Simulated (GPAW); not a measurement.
# Ge: what the settings do to the optical spectrum

Settings are changed, step by step, from a base run on Ge.

Calculated with GPAW 26.7.0; DFT, PBE, plane-wave PAW (GPAW data sets), scalar-relativistic, RPA, optical limit.

Report form: the programs' logs are mostly left out.

**1. Set-up**

The structure is cubic, space group Fd-3m (No. 227). The conventional cell has a = 5.658 Å, b = 5.658 Å, c = 5.658 Å, α = 90.00°, β = 90.00°, γ = 90.00°. Nearest to Ge lie 4 Ge at 2.45 Å.

Coordinates:

```xyz
2
Lattice="0.0000 2.8289 2.8289 2.8289 0.0000 2.8289 2.8289 2.8289 0.0000" Properties=species:S:1:pos:R:3 pbc="T T T"
Ge    4.2434    4.2434    4.2434
Ge    2.8289    2.8289    2.8289
```

**2. Bands for the response**

The response needs many more empty bands than the density does.

This step: DFT, PBE, plane-wave PAW (GPAW data sets), scalar-relativistic, bands at fixed density (GPAW 26.7.0).

Contents of nscf.py:

```python
from ase.dft.bandgap import bandgap
from gpaw import GPAW, FermiDirac

calc = GPAW('gs.gpw').fixed_density(kpts={'size': (13, 13, 13), 'gamma': True}, nbands=37, convergence={'bands': 31},
                                    occupations=FermiDirac(0.05), txt='nscf.txt')
print('gap (eV)', bandgap(calc, output=None)[0])
print('direct gap (eV)', bandgap(calc, direct=True, output=None)[0])
print('top band over the Fermi level (eV)', min(calc.get_eigenvalues(kpt=k)[30] for k in range(len(calc.get_ibz_k_points()))) - calc.get_fermi_level())
calc.write('full.gpw', mode='all')
```

Launch:

```console
OMP_NUM_THREADS=1 python nscf.py
```

It took 96 s on 1 thread of Arm Neoverse V1, shared host; peak memory 0.22 GiB.

**3. Dielectric function, RPA**

Local fields let the induced charge screen the field inside the cell, which as a rule lowers ε, most along directions where the density is uneven.

This step: DFT, PBE, plane-wave PAW (GPAW data sets), scalar-relativistic, RPA, optical limit (GPAW 26.7.0).

Contents of df.py:

```python
from gpaw.response.df import DielectricFunction

df = DielectricFunction('full.gpw', frequencies={'type': 'nonlinear', 'domega0': 0.03, 'omega2': 8},
                        ecut=70,
                        eta=0.12,
                        nbands=31,
                        rate=0.1,
                        txt='df.txt')
for direction in ['x']:
    df.get_dielectric_function(xc='RPA', direction=direction, filename=f'df_{direction}.csv')
```

Launch:

```console
OMP_NUM_THREADS=1 python df.py
```

Wall time 13 s (1 thread); peak memory 0.24 GiB.

The Im ε, E ∥ x has structure finer than the step of the table below, so its rows give means over 0.5 eV, whole bins alone (the curve runs from 0.305 to 14.0 eV). Peaks (eV: height): 1.59: 26.5, 3.81: 26.3, 4.47: 19.9.

Sum at mesh points, not converged in k. Table of Im ε, E ∥ x by photon energy; means over each step:

```tsv
photon energy (eV)	Im ε, E ∥ x
1.0	6.01
1.5	17.0
2.0	13.7
2.5	12.9
3.0	16.3
3.5	19.9
4.0	19.5
4.5	16.7
5.0	9.84
5.5	6.48
6.0	6.82
6.5	3.95
7.0	2.64
7.5	2.26
8.0	2.25
8.5	1.81
9.0	1.59
9.5	1.21
10.0	1.25
10.5	0.935
11.0	0.894
11.5	0.742
12.0	0.612
12.5	0.570
13.0	0.487
13.5	0.447
```

**4. ALDA kernel with scissors of 2 eV**

ALDA on top of RPA lets exchange and correlation respond too.

This step: DFT, PBE, plane-wave PAW (GPAW data sets), scalar-relativistic, linear-response TDDFT with the ALDA kernel, optical limit (GPAW 26.7.0).

Edit df.py of step 3 so:

```diff
@@ -7,4 +7,5 @@
                         rate=0.1,
+                        eshift=2,
                         txt='df.txt')
 for direction in ['x']:
-    df.get_dielectric_function(xc='RPA', direction=direction, filename=f'df_{direction}.csv')
+    df.get_dielectric_function(xc='ALDA', direction=direction, filename=f'df_{direction}.csv')
```

Launch:

```console
OMP_NUM_THREADS=1 python df.py
```

It took 1.3 s on 1 thread; peak memory 0.12 GiB.

The run ended with an error.

The program's message: “AssertionError: A rigid energy shift cannot be applied to the conduction bands if there is no band gap”

**5. What came out**

What this shows: The carriers' damping of 0.1 eV is typed, not computed; it shapes the response at the lowest energies. The gap is so small that the smearing puts carriers across it; at a true gap they would be absent, and excitons are missing too. GPAW's carrier term has the form −ωp²/(ω + i·rate)², which damps like twice the rate and fails at low energy, so the curves leave the lowest energies out. In the base run the sum runs over mesh points 0.15 Å⁻¹ apart with no interpolation, so peaks are partly noise of the mesh, and the Drude plasma energy, a sum over the Fermi surface, isn't converged. Besides steps told in other documents, this task had 10 steps that the program refused or didn't finish; those not told in a step above aren't shown.

[Machine, clock and banner lines and Python warnings are left out of the logs.]

[Logs are printed without paths, hosts, clocks, repeated set-up lines and the standing remarks that a program may print on its own settings, such as how far it seeks lower states.]

[Hosts, paths, dates, database ids (printed as entryN), source tags and the programs' standing remarks are cut or masked in the printed files.]
